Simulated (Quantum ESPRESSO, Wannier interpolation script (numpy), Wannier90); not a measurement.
# CoSi2: Hall response under strain, part 2 of 2

Aim: follow the Hall conductivities of CoSi2 as the cell is strained.

Quantum ESPRESSO and Wannier90; PBE, plane waves, spinors with spin–orbit coupling; Wannier interpolation.

So far. Step 6 (Berry-phase sums): On the meshes from coarse to fine the spin Hall component z:xy at 300 K reads 43, 33 and 35 (hbar/e) S/cm. The last step changes it by about 5 %. Step 7 (SCF on spinors, Quantum ESPRESSO): The run, held to time reversal, converged; its Fermi energy lies at 14.10 eV on this program's zero.

The database entry behind the starting cell differs from later determinations by our own check (0.1 to 0.3 % short, probably kX units), so it need not match the best structure at ambient conditions.

## 8. Wannier90

Level of this step: PBE plane-wave DFT on spinors with spin-orbit coupling, PseudoDojo norm-conserving fully relativistic potentials; Wannier functions (Wannier90).

Wannier90 is run for this member, with no localisation steps.

w.win

```
num_wann = 34
num_bands = 70
exclude_bands = 1-8
dis_win_max = 48.18
dis_froz_max = 17.1
dis_num_iter = 40
dis_conv_tol = 1e-7
dis_mix_ratio = 0.8
num_iter = 0
conv_tol = 1e-6
conv_window = 4
num_print_cycles = 50
guiding_centres = true
spinors = true
spn_formatted = true
write_u_matrices = true
begin projections
f=0.000000,0.000000,0.000000:s;p;d
f=0.250000,0.250000,0.250000:s;p
f=0.750000,0.750000,0.750000:s;p
end projections
begin unit_cell_cart
ang
 0.00000000 2.62333160 2.62333160
 2.62333160 0.00000000 2.62333160
 2.62333160 2.62333160 0.00000000
end unit_cell_cart
begin atoms_frac
Co 0.00000000 0.00000000 0.00000000
Si 0.25000000 0.25000000 0.25000000
Si 0.75000000 0.75000000 0.75000000
end atoms_frac
mp_grid = 5 5 5
begin kpoints
 0.0000000000 0.0000000000 0.0000000000
 0.0000000000 0.0000000000 0.2000000000
 0.0000000000 0.0000000000 0.4000000000
 ... (the rest of the uniform mesh)
end kpoints
```

On the command line:

```bash
$ OMP_NUM_THREADS=1 mpirun -n 4 wannier90.x w > wannier90.out
```

The log of the run:

```text
[excerpt: banners, tables of k-points and intermediate centres left out]
                                    SYSTEM
                                    ------
                              Lattice Vectors (Ang)
                    a_1     0.000000   2.623332   2.623332
                    a_2     2.623332   0.000000   2.623332
                    a_3     2.623332   2.623332   0.000000
                   Unit Cell Volume:      36.10685  (Ang^3)
                        Reciprocal-Space Vectors (Ang^-1)
                    b_1    -1.197558   1.197558   1.197558
[...]
 All done: wannier90 exiting
```

Wannier90's subspace iteration was stopped at its cap, which is common practice; the check of the interpolation is the first test of the model.

This step gave:

```yaml
gauge_invariant_spread: 26.24 Å²
diagonal_spread: 0.02153 Å²
off_diagonal_spread: 24.37 Å²
total_spread: 50.63 Å²
```

Interpolated by postw90 (geninterp) along a path through the zone, the model misses the run's bands near the Fermi energy by 28 meV r.m.s. (130 meV at most).

## 9. Berry-phase sums

The same sums are made on Wannier90's model.

berry.in

```
seed = w
model = wannier90
reduce_mesh = true
fermi_energy = 14.09773
temperature = 300
threads = 4
electrons = 17
meshes = 25 25 25  55 55 55  85 85 85
outer_window = 0.25 48.18
frozen_window = 0.25 17.1
broadening = 0.05
```

On the command line:

```bash
$ python berry.py berry.in
```

The log of the run:

```text
Wannier interpolation of Berry-phase quantities

 bands 70, functions 34, k-points 125 (5 5 5), neighbours 8
 states in the outer window: 64 to 68; frozen: 14 to 22
 subspace: Omega_I = 26.2370 A^2 [...]; least singular value of the projections 2.61e-01; [...]; share on the trial orbitals 0.9094
 total spread 50.6302 A^2
   n      centre (A)                     spread (A^2)
   1    0.0000    0.0000    0.0000     2.5791
   2    0.0000    0.0000    0.0000     2.5791
   3    0.0000    0.0000    0.0000     2.3804
   4    0.0000    0.0000    0.0000     2.3804
   5    0.0000    0.0000    0.0000     2.3804
   6    0.0000    0.0000    0.0000     2.3804
[...]
sums are averaged over 96 operations of the point group (48 with time reversal)
 Fermi level of the model for 17 electrons at 300 K: 14.0172 eV (-80 meV from the typed one)
 model ready after 5 s

 anomalous Hall conductivity at the Fermi level (S/cm)
   mesh            T = 0: yz          zx          xy    |  T: yz          zx          xy       seconds   points summed
   25   25   25          0.0         0.0         0.0  |         0.0         0.0         0.0       8.6     15625
   55   55   55          0.0         0.0         0.0  |         0.0         0.0         0.0       3.9      7000
   85   85   85          0.0         0.0         0.0  |         0.0         0.0         0.0      11.1     20625
 mesh 25 25 25: spin Hall z:xy x:yz y:zx      33.4      33.4      33.4; orbital    1005.4    1005.4    1005.4; Nernst   0.000   0.000   0.000
 mesh 55 55 55: spin Hall z:xy x:yz y:zx      27.3      27.3      27.3; orbital    1007.6    1007.6    1007.6; Nernst   0.000   0.000   0.000
 mesh 85 85 85: spin Hall z:xy x:yz y:zx      28.3      28.3      28.3; orbital    1007.4    1007.4    1007.4; Nernst   0.000   0.000   0.000
 largest part removed by the averaging on the shifted mesh 25 25 25 (noise of model and mesh): ahc 0, shc 8, ohc 26

 at the Fermi level, T = 300 K: states below 17.000, density of states 0.986 /eV a cell
[...]
plasma energies xx yy zz (eV):    6.530    6.530    6.530
[...]
spin Hall conductivity ((hbar/e) S/cm); rows current, columns field
   x         0.0        0.0        0.0
             0.0        0.0       28.3
             0.0      -28.3        0.0
   y         0.0        0.0      -28.3
             0.0        0.0        0.0
            28.3        0.0        0.0
   z         0.0       28.3        0.0
           -28.3        0.0        0.0
             0.0        0.0        0.0
 orbital (atom-centred) Hall conductivity ((hbar/e) S/cm); rows current, columns field
   x         0.0        0.0        0.0
             0.0        0.0     1007.4
             0.0    -1007.4        0.0
   y         0.0        0.0    -1007.4
             0.0        0.0        0.0
          1007.4        0.0        0.0
   z         0.0     1007.4        0.0
         -1007.4        0.0        0.0
             0.0        0.0        0.0
[...]
done after 28 s
```

It took 28 s on 4 threads; peak memory 0.54 GiB.

Counting electrons on the dense mesh moves the Fermi energy by -80 meV from the typed one; the mesh and smearing of the self-consistent run and the miss of the model all enter. All sums of the script use the moved value.

The model follows the run's bands within 1.5 eV of the Fermi energy to 28 meV r.m.s. and 130 meV at worst, inside the 50 and 400 meV that were set as limits.

On the meshes from coarse to fine the spin Hall component z:xy at 300 K reads 33, 27 and 28 (hbar/e) S/cm. The value is small, and the last step changes it by about 1.

## 10. The other members

The remaining members follow the same steps, on meshes that follow the cell. Their meshes and the values on the three meshes of the zone sum are listed; a run whose values don't stand shows the reason.

```
                 run  SCF mesh  Wannier mesh  finest sum  spin Hall value on the three meshes
volume strain -0.020     7×7×7         5×5×5    80×80×80                           37, 28, 30
volume strain +0.040     7×7×7         5×5×5    80×80×80                           55, 40, 45
volume strain +0.080     7×7×7         4×4×4    80×80×80                           61, 54, 57
```

## 11. Side by side

```
                 run  spin Hall conductivity ((hbar/e) S/cm)  miss along the path near the Fermi energy, r.m.s. (eV)
          unstrained                                      35                                                  0.0249
volume strain -0.060                                      28                                                  0.0283
volume strain -0.020                                      30                                                  0.0293
volume strain +0.040                                      45                                                  0.0252
volume strain +0.080                                      57                                                  0.0396
```

The runs together, line z:xy. Table of spin Hall conductivity, z:xy by shift of the Fermi energy, zero at the neutral filling; values in (hbar/e) S/cm:

```
shift of the Fermi energy (eV)  unstrained  volume strain -0.060  volume strain -0.020  volume strain +0.040  volume strain +0.080
                          -1.4        1407                  1196                  1575                   604                  -243
                          -1.2         818                   542                   696                  1290                  1465
                          -1.0         529                   467                   504                   578                   674
                          -0.8         472                   390                   448                   512                   529
                          -0.6         325                   260                   297                   383                   411
                          -0.4         112                  77.6                   118                   147                   220
                          -0.2        38.8                  35.4                  35.9                  46.3                  59.7
                           0.0        34.7                  28.3                  29.8                  45.1                  56.8
                           0.2        36.5                  24.3                  27.9                  55.3                  87.9
                           0.4        48.2                  21.7                  30.9                   133                   248
                           0.6         119                  22.2                  45.6                   156                   129
                           0.8         115                    29                   127                    59                  84.3
                           1.0          44                  64.8                  85.3                  44.3                  98.4
                           1.2        38.3                  95.1                  31.7                  29.6                  66.4
                           1.4        58.7                  19.4                  37.8                 -17.9                   107
```

The three components z:xy, x:yz and y:zx, in (ħ/e) S/cm:

```
                 run  z:xy  x:yz  y:zx
          unstrained    35    35    35
volume strain -0.060    28    28    28
volume strain -0.020    30    30    30
volume strain +0.040    45    45    45
volume strain +0.080    57    57    57
```

## 12. What came out

```yaml
spin_hall_conductivity_z_xy_unstrained: 35 (hbar/e) S/cm
spin_hall_conductivity_z_xy_volume_strain_minus_0p060: 28 (hbar/e) S/cm
spin_hall_conductivity_z_xy_volume_strain_minus_0p020: 30 (hbar/e) S/cm
spin_hall_conductivity_z_xy_volume_strain_plus_0p040: 45 (hbar/e) S/cm, in doubt
spin_hall_conductivity_z_xy_volume_strain_plus_0p080: 57 (hbar/e) S/cm
```

**Reading.** The three components, equal by symmetry, span 28 to 57 (ħ/e) S/cm over the 5 runs whose values stand. Atoms moved with the cell and were not relaxed. In doubt for volume strain +0.040: the spin Hall value (not converged in the mesh). Only the intrinsic part is computed; wherever there are carriers, scattering adds side-jump and skew parts of either sign.

[Logs and program files are shortened in this print: banners, set-up blocks, solver, clock and traceback lines can be left out without a mark of their own.]

[Logs are printed without paths, hosts, clocks, repeated set-up lines and the standing remarks that a program may print on its own settings, such as how far it seeks lower states.]

[Hosts, paths, dates, database ids (printed as entryN), source tags and the programs' standing remarks are cut or masked in the printed files.]

[Where a cell is said to come from a database of computed structures, the database is the Materials Project.]

[Lattice constants of own cells that a recipe calls measured were typed without a cited source.]

[This study's Quantum ESPRESSO runs used version 7.5.]
